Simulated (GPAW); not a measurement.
Planning a run of GPAW 26.7.0 on HgS (P3_221). The input:

```python
import json
import numpy as np
from gpaw.mpi import world
from gpaw.response.g0w0 import G0W0

gw = G0W0('full.gpw',
    filename='gw',
    kpts=[0, 1],
    bands=(34, 38),
    ecut=60,
    nbands=174,
    integrate_gamma='WS',
    frequencies={'type': 'nonlinear', 'domega0': 0.1, 'omega2': 15.0},
    eta=0.1,
    nblocksmax=True)
gw.calculate()
res = {mode: {k: v for k, v in r.items() if k != 'sigma_eskwn'}
       for mode, r in gw.all_results.items()}

if world.rank == 0:
    with open('result.json', 'w') as f:
        json.dump(res, f, default=lambda x: x.tolist())
```

```sh
mpirun -n 4 gpaw python run.py
```

The stored states that it reads are on a 3×3×2 mesh. The structure is trigonal, space group P3_221 (No. 154). The conventional cell has a = 4.431 Å, b = 4.431 Å, c = 9.746 Å, α = 90.00°, β = 90.00°, γ = 120.00°. Nearest to Hg lie 2 S at 2.39 Å. S has 2 Hg at 2.39 Å nearest. Farther neighbours and most contacts between anions are not listed.

Q: Estimate wall time and host memory on 4 MPI ranks of Arm Neoverse V1, shared host.

It took 2.2 min; on shared hardware allow 66 s to 4.4 min. Peak host memory was 1.8 GiB.

The screening grows as filled bands × empty bands × pairs of k points, times the square of the screening basis for the matrix.

[Paths, hosts, dates, memory and timing lines, banners, echoed tables and standing remarks are left out of the program output.]

[Logs are printed without paths, hosts, clocks, repeated set-up lines and the standing remarks that a program may print on its own settings, such as how far it seeks lower states.]

[Runs of the session that timed out or met a known fault of the program may be left out.]

[Hosts, paths, dates, database ids (printed as entryN), source tags and the programs' standing remarks are cut or masked in the printed files.]
